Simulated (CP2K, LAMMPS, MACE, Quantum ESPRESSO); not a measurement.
# Pressure against volume in a static frame of amorphous polyisobutylene (as short chains C10H22) from 250 K (128 atoms), MACE MPA-0 medium

Density of this cell: 0.886 g/cm³. The cell holds 128 atoms: 40 C and 88 H. Cell: a = 10.218 Å, b = 10.218 Å, c = 10.218 Å, α = 90.0°, β = 90.0°, γ = 90.0°. 4 polyisobutylene chains of 2 units with methyl end groups placed at random, at 0.886 g/cm³; overlaps pushed apart, then 20 ps at 800 K with MMFF94 bonds, angles, torsions, charges and radii (Halgren, J. Comput. Chem. 17, 490 (1996)) in harmonic and 12-6 forms. Snapshot after 30 ps at 250 K and fixed volume. Then the atoms were relaxed with MACE MPA-0 medium in the fixed cell. Then the atoms were relaxed with CP2K double zeta, PBE+D3(BJ).

Calculated with MACE MPA-0 medium: MACE MPA-0 medium, trained on PBE(+U) plane-wave data, no dispersion term. The unchanged cell has V0 = 8.3335 Å³ an atom and P0 = 3.349 GPa. It is scaled evenly, and CP2K double zeta, PBE+D3(BJ) relaxes the atoms at each volume before the single point.

```
volume (Å³/atom)  pressure (GPa)
          7.8335           4.854
          8.0835           4.018
          8.5835           2.747
          8.8335               ?
```

Task: Fit a second-order expansion in ln V to the rows given and extrapolate to the withheld row.

Worked fit:

To second order in u = ln(V/V0), P = P0 − B u + ½ B B′ u², with B the bulk modulus at V0 and B′ its pressure derivative. So v = (P − P0)/u is a line in u, with intercept −B and slope ½ B B′.

| u | v (GPa) |
| --- | --- |
| -0.0618754 | -24.3215 |
| -0.0304592 | -21.9572 |
| 0.0295588 | -20.3696 |

With n = 3: mean u = -0.0209253, mean v = -22.2161, Σ(u − ū)² = 0.0043165, Σ(u − ū)(v − v̄) = 0.17697. Slope b = 0.17697 / 0.0043165 = 40.998; intercept a = v̄ − b ū = -21.358.

So B = 21.4 GPa and B′ = 2b/B = 3.8. At the withheld volume u = 0.05827, v = a + b u = -18.97 GPa, and P = P0 + u v.

Prediction at 8.8335: 2.244 GPa. The run gave 2.256 GPa, so the fit is low by 0.013 GPa (0.55 % of the value).

B′ = 3.8 rests on three points. Among the rows given, the largest miss of the fit is at 7.8335, by 0.026 GPa (1.0 % of the range of the table).

Limits: Static cells at zero temperature, with the cell shape held. The atoms follow CP2K double zeta, PBE+D3(BJ), not this level's own minimum.

Wall times in the study that this comes from, which may hold more runs than are used here (H11C5, 128 atoms), on shared hosts:

| program | run | level | k-mesh | basis | hardware | runs | wall time |
| --- | --- | --- | --- | --- | --- | --- | --- |
| CP2K | relaxation | PBE+D3(BJ) | 1×1×1 | DZVP-MOLOPT-SR-GTH | 4 MPI ranks of Arm Neoverse V1 | 5 | 9.2 to 16 min each |

[Logs are printed without paths, hosts, clocks, repeated set-up lines and the standing remarks that a program may print on its own settings, such as how far it seeks lower states.]

[Hosts, paths, dates, database ids (printed as entryN), source tags and the programs' standing remarks are cut or masked in the printed files.]

[The MMFF94 radii named for the starting cell were scaled by 0.96; in molecules described by MMFF94, hydrogen bound to N, O or S took a small fixed 12-6 site in their place.]

[This study's Quantum ESPRESSO runs used version 7.5.]
